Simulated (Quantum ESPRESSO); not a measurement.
# Core-hole calculation of the Cl K edge in ZrCl (P-3m1), part 3 of 4

Aim: the near-edge shape at the Cl K edge of ZrCl (P-3m1), and what the core hole does to it.

Quantum ESPRESSO 7.5; X-ray absorption near-edge structure, plane-wave PAW PBEsol, one-electron final states by a Lanczos continued fraction.

So far. Step 2 (The field without a hole): The mesh shows no gap, so the system is treated as a metal and the core electron is put at the Fermi level (neutral cell). Step 3 (Spectrum without a core hole, Cl atom 3): Main maxima below 24 eV (height): 1.3 eV (0.80), 3.6 eV (1.56), 7.0 eV (1.28), 8.8 eV (1.57), 10.2 eV (1.54), 19.6 eV (1.25) and 21.0 eV (1.23).

## Step 8: Spectrum with XCH, Cl atom 3

The Lanczos recursion gives the spectrum without computing empty bands; each polarisation needs a run of its own on the full k mesh. xe0 is set between filled and empty states, and states below it are cut, here at the Fermi level, which holds the excited electron. The file of filecore holds the core orbital, taken from the hole-free data set.

Input file xspectra.in:

```
&input_xspectra
   calculation='xanes_dipole', edge='K'
   prefix='x', outdir='tmp', xiabs=2, xe0=9.9983
   xonly_plot=.false., x_save_file='xanes.sav'
   xniter=3000, xcheck_conv=20, xerror=0.005
   xcoordcrys=.false., xepsilon(1)=1, xepsilon(2)=0, xepsilon(3)=0
/
&plot
   xnepoint=413, xemin=-10, xemax=45, terminator=.true., cut_occ_states=.true.
   xgamma=0.4
/
&pseudos
   filecore='../Cl.wfc'
/
&cut_occ
   cut_desmooth=0.1, cut_stepl=0.05, cut_stepu=0.05, cut_ierror=1e-5
/
6 6 3 0 0 0
```

xspectra_1.in, as its differences from xspectra.in of step 8:

```diff
@@ -5,3 +5,3 @@
    xniter=3000, xcheck_conv=20, xerror=0.005
-   xcoordcrys=.false., xepsilon(1)=1, xepsilon(2)=0, xepsilon(3)=0
+   xcoordcrys=.false., xepsilon(1)=0, xepsilon(2)=0, xepsilon(3)=1
 /
```

The run is started by

```
> OMP_NUM_THREADS=1 mpirun --oversubscribe --bind-to none -np 4 xspectra.x -nk 4 -in xspectra.in > xspectra.out
```

What it wrote:

```text
     [... banner and references ...]
Reading input_file

     calculation: xanes_dipole

     xepsilon  [cartesian coordinates]:   1.000000   0.000000   0.000000

     xonly_plot: FALSE
        => complete calculation: Lanczos + spectrum plot

     filecore (core-wavefunction file): ../Cl.wfc

     main plot parameters:
        cut_occ_states: TRUE
        gamma_mode:  constant
        -> using xgamma [eV]:  0.40
        xemin [eV]: -10.00
        xemax [eV]:  45.00
        xnepoint:  413
        xe0 [eV]:   9.998300 (energy zero read in input file)

     WARNING: variable ef_r is obsolete

                      Reading SCF save directory: x.save

     tmp/x.save/

     Exchange-correlation= PBESOL
                           (   1   4  10   8   0   0   0)

     G-vector sticks info

                           Getting the Fermi energy

     From SCF save directory:
        ehomo [eV]:   10.3378 (highest occupied level)
        elumo [eV]:   10.3798 (lowest occupied level)
        ef    [eV]:   10.3378

     -> ef (in eV) will be written in x_save_file

                           Energy zero of the spectrum

     -> ef will NOT be used as energy zero of the spectrum
       (because xe0 read in input file)

     G-vector sticks info

     bravais-lattice index     =            0
     lattice parameter (alat)  =      10.9558  a.u.
     unit-cell volume          =    1879.5009 (a.u.)^3
     number of atoms/cell      =           12
     number of atomic types    =            3
     number of electrons       =       115.00
     number of Kohn-Sham states=           71
     kinetic-energy cutoff     =      51.0000  Ry
     charge density cutoff     =     300.0000  Ry
     Exchange-correlation= PBESOL
                           (   1   4  10   8   0   0   0)

     celldm(1)=  10.955762  celldm(2)=   0.000000  celldm(3)=   0.000000
     celldm(4)=   0.000000  celldm(5)=   0.000000  celldm(6)=   0.000000

     crystal axes: (cart. coord. in units of alat)
               a(1) = (   0.866025   0.500000   0.000000 )
               a(2) = (   0.000000  -1.000000   0.000000 )
               a(3) = (   0.000000   0.000000  -1.650381 )

     reciprocal axes: (cart. coord. in units 2 pi/alat)
               b(1) = (  1.154701  0.000000  0.000000 )
               b(2) = (  0.577350 -1.000000  0.000000 )
               b(3) = (  0.000000  0.000000 -0.605921 )

     PseudoPot. #1 for Zr:     Pseudo is Projector augmented-wave + core cor, Zval = 12.0

     PseudoPot. #2 for Cl:     Pseudo is Projector augmented-wave + core cor, Zval =  8.0

     PseudoPot. #3 for Cl:     Pseudo is Projector augmented-wave + core cor, Zval =  7.0

     atomic species   valence    mass     pseudopotential
     Zr               12.00     1.00000     Zr( 1.00)
     Cl0               8.00     1.00000     Cl( 1.00)
     Cl                7.00     1.00000     Cl( 1.00)

      6 Sym. Ops. (no inversion) found

   Cartesian axes

     site n.     atom                  positions (alat units)
         1        Zr     tau(   1) = (   0.0000000  -0.6666667  -1.0415968  )
         2        Zr     tau(   2) = (   0.2886751  -0.1666667  -1.0415968  )
         3        Zr     tau(   3) = (   0.5773503   0.3333333  -1.0415968  )
         4        Zr     tau(   4) = (   0.2886751   0.1666667  -0.6087839  )
         5        Zr     tau(   5) = (   0.5773503  -0.3333333  -0.6087839  )
         6        Zr     tau(   6) = (   0.0000000  -0.3333333  -0.6087839  )
         7        Cl0    tau(   7) = (   0.0000000  -0.6666667  -0.2986336  )
         8        Cl     tau(   8) = (   0.2886751  -0.1666667  -0.2986336  )
         9        Cl     tau(   9) = (   0.5773503   0.3333333  -0.2986336  )
        10        Cl     tau(  10) = (   0.2886751   0.1666667  -1.3517471  )
        11        Cl     tau(  11) = (   0.5773503  -0.3333333  -1.3517471  )
        12        Cl     tau(  12) = (   0.0000000  -0.3333333  -1.3517471  )

     number of k points=   108  Marzari-Vanderbilt smearing, width (Ry)=  0.0150

     Number of k-points >= 100: set verbosity='high' to print them.

     Dense  grid:   164925 G-vectors     FFT dimensions: (  72,  72, 100)

     Smooth grid:    92393 G-vectors     FFT dimensions: (  54,  54,  90)

     The potential is recalculated from file :
     tmp/x.save/charge-density

     Starting wfcs are  102 atomic wfcs
     Checking if some PAW data can be deallocated...

               Reading core wavefunction file for the absorbing atom

     ../Cl.wfc successfully read

                              Attributing the PAW radii
                     for the absorbing atom [units: Bohr radius]

        PAW proj 1: r_paw(l= 0)= 1.95  (1.5*r_cut)
        PAW proj 2: r_paw(l= 0)= 1.95  (1.5*r_cut)
        PAW proj 3: r_paw(l= 1)= 2.40  (1.5*r_cut)
        PAW proj 4: r_paw(l= 1)= 2.40  (1.5*r_cut)

        NB: The calculation will not necessary use all these r_paw values.
            - For a edge in the electric-dipole approximation,
              only the r_paw(l=1) values are used.
            - For a K edge in the electric-quadrupole approximation,
              only the r_paw(l=2) values are used.

            - For a L2 or L3 edge in the electric-quadrupole approximation,

              all projectors (s, p and d) are used.

                          Starting XANES calculation
                     in the electric dipole approximation

     Method of calculation based on the Lanczos recursion algorithm
        - STEP 1: Construction of a kpoint-dependent Lanczos basis,
          in which the Hamiltonian is tridiagonal (each 'iter'
          corresponds to the calculation of one more Lanczos vector)
        - STEP 2: Calculation of the cross-section as a continued fraction
          averaged over the k-points.

     ... Begin STEP 1 ...

        Radial transition matrix element(s) used in the calculation of the
        initial vector of the Lanczos basis (|tilde{phi}_abs> normalized)
        | For PAW proj. (l=1) #1: radial matrix element =   0.019000694
        | For PAW proj. (l=1) #2: radial matrix element =   0.026159025

NB: the    27 k-point are not all listed below because npool=  4
        |-------------------------------------------------------------
        ! k-point #     1:  ( 0.0000,  0.0000,  0.0000),  0.0185,   1
        |-------------------------------------------------------------
 okvan= T
        |   Norm of the initial Lanczos vector: 0.17899126E-01
        |   Estimated error at iter     20:   1.00600267
        |   Estimated error at iter     40:   0.42220964
        |   Estimated error at iter     60:   0.26131230
        |   Estimated error at iter     80:   0.08484835
        |   Estimated error at iter    100:   0.07818100
[...]
!   => CONVERGED at iter    420 with error=  0.00356284
        |-------------------------------------------------------------
        ! k-point #     2:  ( 0.0000,  0.0000, -0.2020),  0.0185,   1
        |-------------------------------------------------------------
 okvan= T
        |   Norm of the initial Lanczos vector: 0.17899689E-01
[...]
!   => CONVERGED at iter    440 with error=  0.00419222
        |-------------------------------------------------------------
     [... 24 further k-points ...]
        ! k-point #    27:  ( 0.3849, -0.3333, -0.4039),  0.0185,   1
        |-------------------------------------------------------------
 okvan= T
        |   Norm of the initial Lanczos vector: 0.17897548E-01
[...]
|   Estimated error at iter    500:   0.01192881
        |   Estimated error at iter    520:   0.01264001
        |   Estimated error at iter    540:   0.00651291
        !   => CONVERGED at iter    560 with error=  0.00494871

     Results of STEP 1 successfully written in x_save_file
     x_save_file name:
     ->  xanes.sav
     x_save_file version:  2

     ... End STEP 1 ...

     ... Begin STEP 2 ...

     The spectrum is calculated using the following parameters:
        xe0 [eV]:    9.9983
        the occupied states are elimintate from the spectrum
        xemin [eV]: -10.00
        xemax [eV]:  45.00
        xnepoint:  413
        constant broadening parameter [eV]:    0.400
        Core level energy [eV]:  -2822.
         (from electron binding energy of neutral atoms in X-ray data booklet)

     Cross-section successfully written in xanes.dat

     ... End STEP 2 ...

                                END JOB XSpectra
```

Wall time 19 min (4 MPI ranks of AMD EPYC 7571, shared host); peak memory 0.25 GiB; 78 min of CPU time.

The Cl K spectrum, Cl atom 3, excited-electron core hole (neutral cell) (energy from the energy zero of the input (xe0, at the border of filled and empty states); intensity scaled to a mean of 1 over the first 20 eV; the points at xe0, where the cut of filled states can leave a spike, are interpolated; polarised curves are means over the symmetry-equivalent atoms):

```tsv
E (eV)	isotropic	ε ⊥ c	ε ∥ c
-2.0	0.05	0.05	0.05
-1.5	0.07	0.07	0.07
-1.0	0.09	0.10	0.09
-0.5	0.15	0.15	0.13
0.0	0.32	0.36	0.24
0.5	0.55	0.63	0.37
1.0	0.76	0.85	0.59
1.5	0.85	0.79	0.95
2.0	1.10	0.79	1.71
2.5	1.30	1.14	1.62
3.0	1.13	1.10	1.20
3.5	0.97	0.99	0.94
4.0	0.68	0.70	0.66
4.5	0.61	0.59	0.66
5.0	0.81	0.71	1.00
5.5	1.12	0.91	1.54
6.0	1.42	1.00	2.27
6.5	1.17	0.98	1.57
7.0	1.07	1.10	1.01
7.5	1.22	1.40	0.87
8.0	1.47	1.69	1.03
8.5	1.38	1.58	0.97
9.0	1.32	1.60	0.77
9.5	1.23	1.52	0.64
10.0	0.92	1.08	0.59
10.5	0.78	0.89	0.57
11.0	0.82	0.94	0.59
11.5	0.79	0.88	0.62
12.0	0.71	0.72	0.71
12.5	0.76	0.74	0.81
13.0	0.83	0.81	0.88
13.5	0.81	0.77	0.90
14.0	0.79	0.67	1.01
14.5	0.79	0.62	1.11
15.0	0.85	0.71	1.12
15.5	1.00	0.96	1.09
16.0	1.01	0.99	1.03
16.5	1.02	0.91	1.24
17.0	1.03	0.89	1.31
17.5	1.13	1.05	1.30
18.0	1.16	1.07	1.34
18.5	1.21	1.15	1.33
19.0	1.33	1.40	1.21
19.5	1.36	1.57	0.93
20.0	1.27	1.42	0.97
20.5	1.15	1.21	1.05
21.0	1.06	1.12	0.93
21.5	1.01	1.09	0.86
22.0	1.03	1.06	0.96
22.5	1.03	1.02	1.06
23.0	1.06	0.98	1.20
23.5	1.10	0.99	1.32
24.0	1.04	0.96	1.20
24.5	1.07	1.02	1.17
25.0	1.25	1.28	1.17
25.5	1.27	1.32	1.18
26.0	1.16	1.13	1.20
26.5	1.12	1.03	1.29
27.0	1.07	0.97	1.26
27.5	1.05	0.99	1.18
28.0	1.17	1.11	1.29
28.5	1.19	1.10	1.37
29.0	1.05	0.96	1.24
29.5	1.07	0.97	1.27
30.0	1.13	1.00	1.37
30.5	1.07	1.00	1.21
31.0	0.96	0.95	0.98
31.5	0.91	0.88	0.97
32.0	0.98	0.92	1.09
```

Main maxima below 24 eV (height): 2.4 eV (1.30), 6.0 eV (1.43), 8.0 eV (1.48), 11.2 eV (0.84), 19.4 eV (1.37) and 23.5 eV (1.10). 

The total-energy difference is 2832.04 eV. One term is added: -17.92 eV, since the hole is spin-paired here and a spin-polarised one costs that much less in the free atom (computed apart). The photon energy is then 2814.12 eV. The functional leaves an error in such absolute values: in the free atom PBEsol prices this hole 4.7 eV below PBE (computed apart), and PBE is itself good to a few eV.

## Step 9: Another broadening

The final state's lifetime shortens with energy, so measured features broaden above the edge; the saved Lanczos coefficients are redrawn with a width that grows.

Input file xspectra_plot.in:

```
&input_xspectra
   calculation='xanes_dipole', edge='K'
   prefix='x', outdir='tmp', xiabs=2, xe0=9.9983
   xonly_plot=.true., x_save_file='xanes.sav'
   xniter=3000, xcheck_conv=20, xerror=0.005
   xcoordcrys=.false., xepsilon(1)=1, xepsilon(2)=0, xepsilon(3)=0
/
&plot
   xnepoint=413, xemin=-10, xemax=45, terminator=.true., cut_occ_states=.true.
   gamma_mode='variable', gamma_energy(1)=4, gamma_energy(2)=25, gamma_value(1)=0.32, gamma_value(2)=2.5
/
&pseudos
   filecore='../Cl.wfc'
/
&cut_occ
   cut_desmooth=0.1, cut_stepl=0.05, cut_stepu=0.05, cut_ierror=1e-5
/
6 6 3 0 0 0
```

The run is started by

```
> OMP_NUM_THREADS=1 xspectra.x -in xspectra_plot.in > xspectra_plot.out
```

What it wrote:

```text
     [... banner and references ...]
Reading input_file
     -------------------------------------------------------------------------

     calculation: xanes_dipole

     xonly_plot: TRUE
        => only the spectrum plot

     main plot parameters:
        cut_occ_states: TRUE
        gamma_mode:  variable
        -> first, constant up to point ( 4.00, 0.32) [eV]
        -> then, linear up to point (25.00, 2.50) [eV]
        -> finally, constant up to xemax
        xemin [eV]: -10.00
        xemax [eV]:  45.00
        xnepoint:  413
[...]
xemin [eV]: -10.00
        xemax [eV]:  45.00
        xnepoint:  413
        energy-dependent broadening parameter:
         -> first, constant up to point ( 4.00, 0.32) [eV]
         -> then, linear up to point (25.00, 2.50) [eV]
         -> finally, constant up to xemax
        Core level energy [eV]:  -2822.
         (from electron binding energy of neutral atoms in X-ray data booklet)

     Cross-section successfully written in xanes.dat

     -------------------------------------------------------------------------
                                END JOB XSpectra
     -------------------------------------------------------------------------
[key lines of the parts left out:]
Fermi level [eV]:  10.3378
```

It took 5.9 s on 1 MPI rank; peak memory 0.05 GiB.

With a Lorentzian half width 0.32 eV up to 4 eV, rising linearly to 2.5 eV at 25 eV, the maxima are 2.4 eV (1.41), 6.0 eV (1.35), 8.2 eV (1.33) and 19.2 eV (1.14).

## Step 10: Another broadening

The saved Lanczos coefficients are redrawn with another constant width, to see how the features depend on it.

Changes to xspectra_plot.in since step 9:

```diff
@@ -9,3 +9,3 @@
    xnepoint=413, xemin=-10, xemax=45, terminator=.true., cut_occ_states=.true.
-   gamma_mode='variable', gamma_energy(1)=4, gamma_energy(2)=25, gamma_value(1)=0.32, gamma_value(2)=2.5
+   xgamma=0.15
 /
```

What it wrote:

```text
     [... banner and references ...]
Reading input_file
     -------------------------------------------------------------------------

     calculation: xanes_dipole

     xonly_plot: TRUE
        => only the spectrum plot

     main plot parameters:
        cut_occ_states: TRUE
        gamma_mode:  constant
        -> using xgamma [eV]:  0.15
        xemin [eV]: -10.00
        xemax [eV]:  45.00
        xnepoint:  413
        xe0 [eV]:   9.998300 (energy zero read in input file)

     WARNING: variable ef_r is obsolete

[...]
Using the following parameters:
        xe0 [eV]:    9.9983
        the occupied states are elimintate from the spectrum
        xemin [eV]: -10.00
        xemax [eV]:  45.00
        xnepoint:  413
        constant broadening parameter [eV]:    0.150
        Core level energy [eV]:  -2822.
         (from electron binding energy of neutral atoms in X-ray data booklet)

     Cross-section successfully written in xanes.dat

     -------------------------------------------------------------------------
                                END JOB XSpectra
     -------------------------------------------------------------------------
[key lines of the parts left out:]
Fermi level [eV]:  10.3378
```

Run time: 6 s. Hardware: 1 MPI rank; peak memory 0.05 GiB.

With a Lorentzian half width 0.15 eV, the maxima are 1.1 eV (0.92), 2.5 eV (1.61), 6.0 eV (1.85), 8.0 eV (1.80), 9.4 eV (1.53), 17.5 eV (1.21) and 19.4 eV (1.49).

## Step 11: Spectrum with XCH, other settings, Cl atom 3

This attempt departs from the first core-hole run: k mesh from sound to 1×1×1.

Changes to xspectra.in since step 8:

```diff
@@ -17,2 +17,2 @@
 /
-6 6 3 0 0 0
+1 1 1 0 0 0
```

The run is started by

```
> OMP_NUM_THREADS=1 mpirun --oversubscribe --bind-to none -np 4 xspectra.x -in xspectra.in > xspectra.out
```

What it wrote:

```text
     [... banner and references ...]
Reading input_file

     calculation: xanes_dipole

     xepsilon  [cartesian coordinates]:   1.000000   0.000000   0.000000

     xonly_plot: FALSE
        => complete calculation: Lanczos + spectrum plot

     filecore (core-wavefunction file): ../Cl.wfc

     main plot parameters:
        cut_occ_states: TRUE
        gamma_mode:  constant
        -> using xgamma [eV]:  0.40
        xemin [eV]: -10.00
        xemax [eV]:  45.00
        xnepoint:  413
        xe0 [eV]:   9.998300 (energy zero read in input file)

[...]
Results of STEP 1 successfully written in x_save_file
     x_save_file name:
     ->  xanes.sav
     x_save_file version:  2

     ... End STEP 1 ...

     ... Begin STEP 2 ...

     The spectrum is calculated using the following parameters:
        xe0 [eV]:    9.9983
        the occupied states are elimintate from the spectrum
        xemin [eV]: -10.00
        xemax [eV]:  45.00
        xnepoint:  413
        constant broadening parameter [eV]:    0.400
        Core level energy [eV]:  -2822.
         (from electron binding energy of neutral atoms in X-ray data booklet)

     Cross-section successfully written in xanes.dat

     ... End STEP 2 ...

                                END JOB XSpectra
```

It took 23 s on 4 MPI ranks; peak memory 0.21 GiB; 89 s of CPU time.

The run finished. A setting was moved off its sound value on purpose, so it serves as a test and not as the result.

The fault put into the input: the spectrum is summed over the zone centre alone.

The scaled spectrum changes by 56 % r.m.s. The highest intensity below 16 eV goes from 8.0 eV (1.48) to 7.8 eV (2.74).

```tsv
E (eV)	first run	this run
-2.0	0.05	0.06
-0.5	0.15	0.21
1.0	0.76	0.62
2.5	1.30	1.77
4.0	0.68	0.44
5.5	1.12	0.52
7.0	1.07	0.98
8.5	1.38	2.10
10.0	0.92	0.56
11.5	0.79	0.40
13.0	0.83	0.86
14.5	0.79	0.28
16.0	1.01	0.55
17.5	1.13	0.82
19.0	1.33	2.66
20.5	1.15	0.71
22.0	1.03	0.98
23.5	1.10	0.33
25.0	1.25	1.09
26.5	1.12	0.55
28.0	1.17	1.69
29.5	1.07	0.93
31.0	0.96	0.98
```

## Step 12: Reference energy of the supercell

The cutoff changes for the next run, so it gets a reference energy of its own.

Input file scf.in:

```
&control
   calculation='scf', prefix='x', pseudo_dir='../pp', outdir='tmp', tprnfor=.true.
/
&system
   ibrav=0, nat=12, ntyp=2, nbnd=70
   ecutwfc=75, ecutrho=600
   occupations='smearing', smearing='mv', degauss=0.015
/
&electrons
   conv_thr=1.2e-07, electron_maxstep=120
   mixing_beta=0.5
/
ATOMIC_SPECIES
Zr 1.0 Zr.pbesol-spn-kjpaw.UPF
Cl 1.0 Cl.pbesol-nl-kjpaw.UPF
CELL_PARAMETERS angstrom
  5.02081657 2.89876980 0.00000000
  0.00000000 -5.79753960 0.00000000
  0.00000000 0.00000000 -9.56814730
ATOMIC_POSITIONS crystal
Zr   0.00000000 0.66666667 0.63112519
Zr   0.33333333 0.33333333 0.63112519
Zr   0.66666667 0.00000000 0.63112519
Zr   0.33333333 0.00000000 0.36887481
Zr   0.66666667 0.66666667 0.36887481
Zr   0.00000000 0.33333333 0.36887481
Cl   0.00000000 0.66666667 0.18094830
Cl   0.33333333 0.33333333 0.18094830
Cl   0.66666667 0.00000000 0.18094830
Cl   0.33333333 0.00000000 0.81905170
Cl   0.66666667 0.66666667 0.81905170
Cl   0.00000000 0.33333333 0.81905170
K_POINTS automatic
5 5 3 0 0 0
```

The run is started by

```
> OMP_NUM_THREADS=1 mpirun --oversubscribe --bind-to none -np 4 pw.x -nk 4 -in scf.in > scf.out
```

What it wrote:

```text
     [... banner and references ...]
[banner, memory and clock lines left out]
Found identity + (  0.3333 -0.3333  0.0000) symmetry
     This is a supercell, fractional translations are disabled
     using ibrav=0 with symmetry is DISCOURAGED, use correct ibrav instead

     G-vector sticks info

     bravais-lattice index     =            0
     lattice parameter (alat)  =      10.9558  a.u.
     unit-cell volume          =    1879.5009 (a.u.)^3
[...]
atom    1 type  1   force =     0.00000000   -0.00000365   -0.00463707
     atom    2 type  1   force =    -0.00000316    0.00000182   -0.00463707
     atom    3 type  1   force =     0.00000316    0.00000182   -0.00463707
[...]
atom   11 type  2   force =     0.00000061   -0.00000035    0.01193941
     atom   12 type  2   force =     0.00000000    0.00000070    0.01193941

     Total force =     0.031374     Total SCF correction =     0.001112

     XML data file, charge density, pseudopotentials, collected wavefunctions
[key lines of the parts left out:]
!    total energy              =   -2287.25320452 Ry
the Fermi energy is     9.5908 ev
convergence has been achieved in  10 iterations
```

Run time: 5.6 min. Hardware: 4 MPI ranks; peak memory 0.74 GiB.

Reference energy: -662490.516 eV with the cores included.

(Continued in part 4 of 4.)

[Banner, clock and machine lines of the logs are left out without a mark of their own.]

[Logs are printed without paths, hosts, clocks, repeated set-up lines and the standing remarks that a program may print on its own settings, such as how far it seeks lower states.]

[Hosts, paths, dates, database ids (printed as entryN), source tags and the programs' standing remarks are cut or masked in the printed files.]

[Lists of maxima count a maximum above −3 eV only where it reaches 4 % of the highest in the window and stands out from its surroundings by 2 % of it (1.5 % where it reaches 55 %); shoulders and weaker maxima are passed over, and of the rest the first, up to two pre-edge ones and the few strongest are named.]
